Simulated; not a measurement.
# Quasiparticle gap of HfIN (layers cut from the bulk crystal), part 2 of 3

How far does one-shot GW move the PBEsol gap of HfIN (layers cut from the bulk crystal)?

PBEsol, then G0W0 on it, plane waves, PAW. Known limits of the many-body steps: finite bands, screening cutoff and k mesh; no spin-orbit coupling in G0W0; screening cutoff under 40 eV in some runs.

So far. Step 2 (Relaxing the structure): The program's warnings for this run: band table not solved further.

### Step 3. Bands along the symmetry lines

Levels along a band path and on the mesh show where this functional puts the band edges.

This step: DFT, PBEsol, plane waves, PAW; PAW set soft_1.

The cell differs from the one that the last finished run ended in (c 62.600 → 57.100 Å).

input.yaml reads:

```yaml
crystal:
  lattice:
    - [3.6386753935, 0.0, 0.0]
    - [-1.8193376967, 3.1511853269, 0.0]
    - [0.0, 0.0, 57.1]
  atoms:
    - { symbol: I, position: [0.6069530733, 0.3930469267, 0.3513734926] }
    - { symbol: Hf, position: [0.27361974, 0.72638026, 0.3894079724] }
    - { symbol: "N", position: [0.9402864067, 0.0597135933, 0.3963439252] }
    - { symbol: "N", position: [0.27361974, 0.72638026, 0.4267666621] }
    - { symbol: Hf, position: [0.9402864067, 0.0597135933, 0.433697563] }
    - { symbol: I, position: [0.6069530733, 0.3930469267, 0.4716045583] }
    - { symbol: I, position: [0.9402864067, 0.0597135933, 0.5283954417] }
    - { symbol: Hf, position: [0.6069530733, 0.3930469267, 0.566302437] }
    - { symbol: "N", position: [0.27361974, 0.72638026, 0.5732333379] }
    - { symbol: "N", position: [0.6069530733, 0.3930469267, 0.6036560748] }
    - { symbol: Hf, position: [0.27361974, 0.72638026, 0.6105920276] }
    - { symbol: I, position: [0.9402864067, 0.0597135933, 0.6486265074] }
  periodic: [true, true, false]
kpoints:
  mp_grid: { grid: [6, 6, 1] }
  band_path:
    path:
      - [0, 0, 0]
      - [0.5, 0, 0]
      - [0.3333333333333, 0.3333333333333, 0]
      - [0, 0, 0]
    npoints: 10
hamiltonian:
  xc: pbesol
  pseudopotentials: { kind: paw, paw: { folder: soft_1 }, xc_functional: pbe }
scf:
  occupations: { method: fermi_dirac, width: 0.02 }
  n_extra_bands: 8
output:
  eigenvalues: true
  forces: true
  stress: true
  write_density: true
  write_potential: true
  elf: true
  volumetric_format: npy
```

On the command line:

```
$ dft run input.yaml --threads 2 --pin off --max-ram 92160MiB --backend cuda --events-out ev --progress --plain --runs-dir out --devices 1 --max-vram 13GiB
```

Numbers of over 12 decimals in the logs are rounded to 6 here.

The log of the run:

```text
[...]
GPUs: using 1 of 1 available (devices: 1).
[...]
GPU FFT provider: cuFFT
GPU libraries: cuBLAS 13.8.2, cuFFT 12.4.0, cuSOLVER 12.3.4
Crystal: 12 atoms, lattice volume = 654.717 Å³
Basis set: ecut = 420 eV, 12599 PW (Γ), exchange–correlation on 50×50×768 points (8 copies of the dense FFT grid, shifted against one another)
Bands: 104, of which v1, the nominal top of the filled ones, is band 96 counted from 1 (95 counted from 0)
Symmetry: 12 space group operations
[...]
k-points: 7 of 36
[...]
GPU buffer pool allocated for 240000 grid points (all kernels)
[...]
SCF iter   1: F=—  HF=-93669.642073 eV  |F-HF|=—  |Δ(HF+E_count)|=         —  Δρ=7.24e-2  dr2=5.77e1  ethr=3.10e-3  ⟨swp⟩=10.4  Hψ=4187  notcnv=0
[...]
SCF iter  15: F=-93656.249174 eV  HF=-93656.249174 eV  |F-HF|=1.54e-8  |Δ(HF+E_count)|=   2.04e-8  Δρ=1.45e-6  dr2=3.76e-8  ethr=5.21e-11  ⟨swp⟩=29.1  Hψ=9772  notcnv=0
SCF 1 converged in 15 iterations: F = -93656.249174 eV  dr2 = 3.76e-8
[...]
NSCF: frozen V_eff on 31 k-points
WARN: The output density's exchange-correlation potential varies sharply where the density is thin. Do not read a vacuum level from v_tot or v_xc, or from such a field of the output density. On a cell that repeats whose density bears no net charge and no dipole along the vacuum's axis use v_es (v_loc + v_h of the components); under efield.dipole_correction with no amplitude use v_es + v_field, which holds any externa [...]
SCF converged after 15 iterations
Free energy (F): -93656.249174 eV
[...]
Internal energy: -93656.249174 eV  (E = F + TS)
E sigma→0 (E₀):  -93656.249174 eV
Fermi energy:    -4.469139 eV
[...]
--- Forces (eV/Å), atoms counted from 1 ---
  atom   1  I     -0.00000000    -0.00000000    -0.11391858
  atom   2  Hf    -0.00000000     0.00000000    -0.06346504
  atom   3  N      0.00000000    -0.00000000    -0.01451123
  atom   4  N     -0.00000000     0.00000000     0.00391900
  atom   5  Hf     0.00000000    -0.00000000    -0.01357164
  atom   6  I      0.00000000    -0.00000000     0.00541718
  atom   7  I     -0.00000000     0.00000000    -0.00541718
  atom   8  Hf    -0.00000000     0.00000000     0.01357164
  atom   9  N      0.00000000    -0.00000000    -0.00391900
  atom  10  N     -0.00000000     0.00000000     0.01451123
  atom  11  Hf     0.00000000    -0.00000000     0.06346504
  atom  12  I      0.00000000     0.00000000     0.11391858
  max |Σ_I F_I| component: 1.32e-16 eV/Å
--- 2D stress c σ (N/m, compression-positive) ---
        5.213037      -0.000000       0.000000
       -0.000000       5.213037       0.000000
        0.000000       0.000000       0.000000
  P = ½ c Tr σ = 5.2130 N/m
--- Band table (eV; the first three rows and the last of 7) ---
  k-point 0: bands = [... 92 lower, -4.9513, -4.9513, -4.8910, -4.8910, -2.8162, -2.7362, -2.7325, -2.7325, ... 4 higher]
  k-point 1: bands = [... 92 lower, -5.6051, -5.5753, -5.4213, -5.3183, -2.5960, -2.5184, -2.4538, -2.4214, ... 4 higher]
  k-point 2: bands = [... 92 lower, -6.3029, -6.1618, -6.1356, -6.0209, -2.2985, -2.2225, -2.1858, -2.1483, ... 4 higher]
  k-point 6: bands = [... 92 lower, -7.2491, -7.1359, -6.2060, -6.2060, -4.0343, -4.0343, -2.7232, -2.7232, ... 4 higher]
```

Wall time 13 s (1 × NVIDIA H100 80GB HBM3 (shared by 6 runs) with 2 threads of AMD EPYC 7R13 (Zen 3), shared host); peak memory 1.3 GiB; 13 s of CPU time.

This step gave:

| Item | Value |
| --- | --- |
| filled bands | 96 |
| gap | 0.8567 eV |
| valence top at | Γ |
| conduction bottom at | K |
| least direct gap | 2.075 eV |
| cell height | 57.10 Å |
| thickness between outer atoms | 16.97 Å |
| ionisation potential (top face) | 4.891 eV |
| electron affinity (top face) | 4.034 eV |

Over mesh and path the gap is 0.857 eV, from k = Γ to k = (0.333, 0.333, 0.000). The least direct gap found is 2.075 eV, at k = Γ. The program's warnings for this run: xc potential rough in thin density.

Electronic bands along the path, in eV, zero at the top of the highest nominally filled band:

```
  point  band 93  band 94  band 95  band 96  band 97  band 98  band 99  band 100
      Γ    -0.06    -0.06     0.00     0.00     2.07     2.15     2.16      2.16
halfway    -1.11    -1.02    -0.91    -0.80     2.43     2.56     2.57      2.62
      M    -1.61    -1.57    -1.57    -1.49     1.93     1.96     2.84      2.90
halfway    -1.83    -1.83    -1.53    -1.51     1.24     1.29     2.59      2.59
      K    -2.36    -2.24    -1.31    -1.31     0.86     0.86     2.17      2.17
halfway    -1.44    -1.30    -1.14    -0.98     2.26     2.33     2.81      2.89
      Γ    -0.06    -0.06     0.00     0.00     2.07     2.15     2.16      2.16
```

Valence density in the ca plane at fractional y = 0.060, with atoms of N and Hf and I within 0.2 Å of it. It is the smooth field of the valence electrons, not physical close to the nuclei.

Ten steps, logarithmic in the rise over the least value, from '0' (0 e/Å³) to '9' (44 e/Å³), each cell a mean:
```
00000000000000000000134432379962000000001367
00000000000000000000124421257741000000001246
00000000000000000000012211123320000000000123
00000000000000011100011100011100011100000011
00000000000000111110011000011000011110000000
00000000000000111110111000011000111110000000
00000000000000111100011000011000011110000000
00000000000000011000011110011110001000000111
00000000000000000000112221135421000000000134
00000000000000000000134432268852000000001257
```
Columns run along c (16.0 Å, from fractional 0.25 to 0.53 of the cell), rows up along a (3.6 Å). Atoms in or near the plane, at fractional coordinates: N at (0.40, 0.94), Hf at (0.43, 0.94), I at (0.53, 0.94).

ELF in the ca plane at fractional y = 0.060, with atoms of N and Hf and I within 0.2 Å of it. It is the smooth field of the valence electrons, not physical close to the nuclei.

Values, 6 rows by 16 columns, each cell a mean:
```
0.11 0.63 0.32 0.54 0.18 0.05 0.06 0.29 0.47 0.36 0.72 0.33 0.02 0.00 0.00 0.00
0.14 0.62 0.54 0.56 0.13 0.12 0.13 0.18 0.61 0.57 0.69 0.21 0.01 0.00 0.00 0.00
0.34 0.26 0.50 0.27 0.16 0.21 0.22 0.13 0.36 0.49 0.28 0.04 0.00 0.00 0.00 0.00
0.40 0.12 0.29 0.15 0.18 0.22 0.24 0.14 0.20 0.27 0.11 0.01 0.00 0.00 0.00 0.00
0.21 0.52 0.65 0.48 0.13 0.16 0.17 0.14 0.59 0.66 0.59 0.13 0.01 0.00 0.00 0.00
0.10 0.64 0.33 0.56 0.16 0.07 0.07 0.25 0.52 0.38 0.73 0.30 0.02 0.00 0.00 0.00
```
Columns run along c (16.0 Å, from fractional 0.49 to 0.77 of the cell), rows up along a (3.6 Å). Atoms in or near the plane, at fractional coordinates: I at (0.53, 0.94), I at (0.65, 0.94).

### Step 4. The quasiparticle correction

G0W0 replaces the xc potential by a self-energy built once from the orbitals of the start. Levels are corrected in the window of bands that the input names, at points of the mesh.

This step: G0W0 on PBEsol, plane waves, PAW; PAW set soft_1.

input.yaml: that of step 3 with these lines changed.

```diff
@@ -21,9 +21,2 @@
   mp_grid: { grid: [6, 6, 1] }
-  band_path:
-    path:
-      - [0, 0, 0]
-      - [0.5, 0, 0]
-      - [0.3333333333333, 0.3333333333333, 0]
-      - [0, 0, 0]
-    npoints: 10
 hamiltonian:
@@ -32,11 +25,9 @@
 scf:
-  occupations: { method: fermi_dirac, width: 0.02 }
-  n_extra_bands: 8
-output:
-  eigenvalues: true
-  forces: true
-  stress: true
-  write_density: true
-  write_potential: true
-  elf: true
-  volumetric_format: npy
+  occupations: { method: fixed }
+  convergence: { dr2_threshold: 1.0e-10 }
+gw:
+  n_empty_bands: 779
+  ecut_chi: 65.0
+  qp_bands: [v4, c4]
+  qp_kpoints: band_edges
+  screening: { model: contour_deformation }
```

The log of the run:

```text
GPUs: using 1 of 1 available (devices: 1).
[...]
GPU FFT provider: cuFFT
GPU libraries: cuBLAS 13.8.2, cuFFT 12.4.0, cuSOLVER 12.3.4
Crystal: 12 atoms, lattice volume = 654.717 Å³
Basis set: ecut = 420 eV, 12599 PW (Γ)
Bands: 116, of which v1, the nominal top of the filled ones, is band 96 counted from 1 (95 counted from 0)
Symmetry: 12 space group operations
[...]
k-points: 7 of 36
[...]
GPU buffer pool allocated for 240000 grid points (all kernels)
[...]
SCF iter   1: F=—  HF=-93669.540430 eV  |F-HF|=—  |Δ(HF+E_count)|=         —  Δρ=7.24e-2  dr2=5.54e1  ethr=3.10e-3  ⟨swp⟩=6.0  Hψ=3453  notcnv=0  defer=126
[...]
SCF iter  18: F=-93656.249231 eV  HF=-93656.249231 eV  |F-HF|=6.98e-10  |Δ(HF+E_count)|=  5.09e-10  Δρ=2.94e-8  dr2=9.38e-12  ethr=1.00e-12  ⟨swp⟩=2.6  Hψ=1453  notcnv=0
SCF 1 converged in 18 iterations: F = -93656.249231 eV  dr2 = 9.38e-12
[...]
the band table was solved once the SCF had ended and its energy, with any forces and stress, was formed, with the checks that follow a solve (4328 applications of the Hamiltonian). They found nothing against the state; the energy, forces and stress were not computed again (output.eigenvalues in the input reference)
[...]
G₀W₀ screening: q 1/7
[... further progress lines ...]
SCF converged after 18 iterations
Free energy (F): -93656.249231 eV
[...]
Internal energy: -93656.249231 eV  (E = F + TS)
E sigma→0 (E₀):  -93656.249231 eV
Fermi energy:    -4.891104 eV
[...]
--- Band table (eV; the first three rows and the last of 7) ---
  k-point 0: bands = [... 92 lower, -4.9513, -4.9513, -4.8911, -4.8911, -2.8162, -2.7362, -2.7325, -2.7325, ... 16 higher]
  k-point 1: bands = [... 92 lower, -5.6051, -5.5754, -5.4213, -5.3184, -2.5961, -2.5184, -2.4538, -2.4215, ... 16 higher]
  k-point 2: bands = [... 92 lower, -6.3029, -6.1619, -6.1357, -6.0210, -2.2985, -2.2226, -2.1858, -2.1483, ... 16 higher]
  k-point 6: bands = [... 92 lower, -7.2491, -7.1360, -6.2060, -6.2060, -4.0344, -4.0344, -2.7232, -2.7232, ... 16 higher]
  ° read free of the cell's end (the report's vacuum.weakly_bound_levels)
--- G₀W₀: contour deformation, 7 samples at zero and on the imaginary axis and 2 off it, 36 q-points, 779 empty bands' worth ---
  eigenvalues of the whole cell's RPA ε∞ on this k-mesh (on a slab, of 1 + 4πα/V) = 1.3001, 3.3941, 3.3941; static W/v taken at q = 0 is 0.403989
  gw.qp_kpoints: band_edges: 6 of 7 stored k-points solved, in 1 pass; an edge of the gap read off the rows below is read off those points alone
    valence top: of the k-points left out ik 4 came nearest to being solved in a further pass, in band 96 (counted from 1, as in the quasiparticle table): it holds the edge there only if its correction is more favourable than any solved in that band by at least 0.601 eV; those differ by 0.415 eV
    conduction bottom: of the k-points left out ik 4 came nearest to being solved in a further pass, in band 97 (counted from 1, as in the quasiparticle table): it holds the edge there only if its correction is more favourable than any solved in that band by at least 1.090 eV; those differ by 0.365 eV
    ik  band        ε_KS         Σx   Σc(E_QP)       V_xc       Z   E_QP_lin       E_QP  E_QP is
     0    93     -4.9513   -18.4721     1.6187   -16.3795  0.7881    -5.4284    -5.4252  root
     0    94     -4.9513   -18.4721     1.6187   -16.3795  0.7881    -5.4284    -5.4252  root
     0    95     -4.8911   -18.5461     1.6316   -16.4728  0.7916    -5.3354    -5.3328  root
     0    96     -4.8911   -18.5461     1.6316   -16.4728  0.7916    -5.3354    -5.3328  root
     0    97     -2.8162    -8.3439    -3.9101   -12.8013  0.8053    -2.2650    -2.2689  root
     0    98     -2.7362    -8.5039    -3.9133   -12.9876  0.8044    -2.1616    -2.1659  root
     0    99     -2.7325   -11.1413    -4.5831   -16.6638  0.7845    -1.7780    -1.7931  root
     0   100     -2.7325   -11.1413    -4.5831   -16.6638  0.7845    -1.7780    -1.7931  root
     1    93     -5.6051   -17.7867     1.5176   -15.7907  0.7859    -6.0871    -6.0835  root
     1    94     -5.5754   -19.7085     2.2793   -17.2066  0.7752    -5.7986    -5.7980  root
     1    95     -5.4213   -18.1810     1.6786   -16.0135  0.7846    -5.9139    -5.9102  root
     1    96     -5.3184   -18.2875     1.6666   -16.1705  0.7882    -5.7716    -5.7688  root
     1    97     -2.5961   -11.0084    -4.3216   -16.2343  0.7867    -1.6784    -1.6919  root
     1    98     -2.5184   -11.1756    -4.2933   -16.3833  0.7850    -1.5902    -1.6040  root
     1    99     -2.4538   -11.6732    -4.4403   -17.0392  0.7821    -1.5130    -1.5282  root
     1   100     -2.4215   -11.7508    -4.4273   -17.1056  0.7818    -1.4786    -1.4940  root
     2    93     -6.3029   -17.6728     1.7838   -15.3337  0.7780    -6.8634    -6.8581  root
     2    94     -6.1619   -19.8284     2.4257   -17.1487  0.7724    -6.4168    -6.4159  root
     2    95     -6.1357   -18.1736     1.9277   -15.7219  0.7763    -6.6645    -6.6597  root
     2    96     -6.0210   -18.2596     1.8944   -15.8850  0.7811    -6.5050    -6.5012  root
     2    97     -2.2985   -10.8379    -4.2518   -16.0019  0.7849    -1.3719    -1.3864  root
     2    98     -2.2226   -11.7582    -4.4912   -17.2002  0.7796    -1.2544    -1.2719  root
     2    99     -2.1858   -11.0112    -4.2646   -16.2108  0.7800    -1.2343    -1.2509  root
     2   100     -2.1483   -11.9018    -4.5106   -17.3739  0.7782    -1.1686    -1.1870  root
     3    93     -6.5036   -17.9811     2.0081   -15.3941  0.7740    -7.0888    -7.0825  root
     3    94     -6.4644   -20.3927     2.6752   -17.5234  0.7656    -6.6591    -6.6585  root
     3    95     -6.4611   -18.5801     2.1204   -15.9664  0.7704    -6.9587    -6.9543  root
     3    96     -6.3792   -18.5354     2.0513   -16.0354  0.7769    -6.8311    -6.8279  root
     3    97     -2.9618   -10.2176    -4.1645   -15.2454  0.7892    -2.0865    -2.0985  root
     3    98     -2.9285   -10.2096    -4.1641   -15.2389  0.7886    -2.0512    -2.0633  root
     3    99     -2.0512   -11.7709    -4.7064   -17.4660  0.7740    -1.0411    -1.0624  root
     3   100     -1.9949   -11.8621    -4.7450   -17.6051  0.7728    -0.9744    -0.9969  root
     5    93     -6.7863   -19.1260     2.4954   -16.2095  0.7647    -7.2108    -7.2074  root
     5    94     -6.7506   -19.9774     2.6943   -16.9943  0.7640    -7.0407    -7.0393  root
     5    95     -6.4562   -20.6673     2.7981   -17.6714  0.7634    -6.6547    -6.6541  root
     5    96     -6.4050   -20.6976     2.7396   -17.7937  0.7646    -6.5697    -6.5693  root
     5    97     -3.4224   -11.0311    -4.0032   -15.9300  0.7893    -2.5147    -2.5268  root
     5    98     -3.3776   -11.1593    -4.0364   -16.1064  0.7878    -2.4542    -2.4670  root
     5    99     -2.2409   -10.7506    -4.2799   -15.9062  0.7861    -1.3512    -1.3652  root
     5   100     -2.1575   -10.8372    -4.4463   -16.1858  0.7826    -1.2390    -1.2553  root
     6    93     -7.2491   -19.9268     2.9872   -16.6075  0.7504    -7.5837    -7.5813  root
     6    94     -7.1360   -19.9678     2.9401   -16.7209  0.7560    -7.4448    -7.4428  root
     6    95     -6.2060   -21.8324     3.0798   -18.6876  0.7613    -6.2711    -6.2710  root
     6    96     -6.2060   -21.8324     3.0798   -18.6876  0.7613    -6.2711    -6.2710  root
     6    97     -4.0344   -11.4345    -3.6958   -15.9882  0.7923    -3.1663    -3.1766  root
     6    98     -4.0344   -11.4345    -3.6958   -15.9882  0.7923    -3.1663    -3.1766  root
     6    99     -2.7232   -10.5839    -4.4372   -15.9006  0.7886    -1.8297    -1.8438  root
     6   100     -2.7232   -10.5839    -4.4372   -15.9006  0.7886    -1.8297    -1.8438  root
```

The job ended after 1.7 min (1 × NVIDIA H100 80GB HBM3 (shared by 6 runs) with 2 threads; peak memory 3.6 GiB).

This step gave:

```
bands summed                                    : 875
plane waves in the screening matrix             : 825
q-points in the mesh                            : 36
G0W0 gap over the corrected points              : 2.156 eV
k of the valence top                            : 0, 0, 0
k of the conduction bottom                      : 0.3333, 0.3333, 0
starting gap on the mesh                        : 0.8567 eV
Z at the valence top                            : 0.7916
Z at the conduction bottom                      : 0.7923
least direct G0W0 gap over the corrected points : 3.064 eV
```

Over 6 of 7 irreducible mesh points the G0W0 gap is 2.156 eV, from k = Γ to k = (0.333, 0.333, 0.000). The PBEsol gap of this run on the mesh is 0.857 eV. The two states that bound the G0W0 gap lie that far apart at the start, so the correction of the gap is 2.156 − 0.857 = +1.299 eV. The program's warnings for this run: metallic iterate.

Labels follow the order of the start: v1 is the top filled band, c1 the lowest empty one; levels that stay degenerate share a row, the window can cut a multiplet, doubted levels are not marked in this list, bands outside the window were not corrected, and the list may be a part of the corrected levels. The levels before and after the correction (eV, zero at the valence-band top of each column):

```
           conduction bottom  valence top
Kohn-Sham               0.86         0.00
     G0W0               2.16         0.00
```

```
                           level  occupation  energy (eV)
Kohn-Sham                   Γ v3           2       -0.060
Kohn-Sham                Γ v2-v1           2        0.000
Kohn-Sham                   Γ c1           0        2.075
Kohn-Sham                   Γ c2           0        2.155
Kohn-Sham                   Γ c3           0        2.159
Kohn-Sham     (0.333 0.333 0) v3           2       -2.245
Kohn-Sham  (0.333 0.333 0) v2-v1           2       -1.315
Kohn-Sham  (0.333 0.333 0) c1-c2           0        0.857
Kohn-Sham     (0.333 0.333 0) c3           0        2.168
     G0W0                   Γ v3           2       -0.092
     G0W0                Γ v2-v1           2        0.000
     G0W0                   Γ c1           0        3.064
     G0W0                   Γ c2           0        3.167
     G0W0                   Γ c3           0        3.540
     G0W0     (0.333 0.333 0) v3           2       -2.110
     G0W0  (0.333 0.333 0) v2-v1           2       -0.938
     G0W0  (0.333 0.333 0) c1-c2           0        2.156
     G0W0     (0.333 0.333 0) c3           0        3.489
```

The parts of the quasiparticle energy for the two states that bound the G0W0 gap, in eV on the run's own scale (QP = start + Σx + Σc − Vxc, with Σc at the quasiparticle energy):

```
             edge                      k  band   start       Σx      Σc      Vxc      Z      QP
      valence top                      Γ    95  −4.891  −18.546   1.632  −16.473  0.792  −5.333
conduction bottom  (0.333, 0.333, 0.000)    97  −4.034  −11.434  −3.696  −15.988  0.792  −3.177
```

[end of part 2 of 3]

[Paths, hosts, dates, memory and timing lines, banners, echoed tables and standing remarks are left out of the program output.]

[Logs are printed without paths, hosts, clocks, repeated set-up lines and the standing remarks that a program may print on its own settings, such as how far it seeks lower states.]

[Runs of the session that timed out or met a known fault of the program may be left out.]

[Cells called generated may have been cut or substituted from an entry of the Crystallography Open Database or the Materials Project.]

[Hosts, paths, dates, database ids (printed as entryN), source tags and the programs' standing remarks are cut or masked in the printed files.]
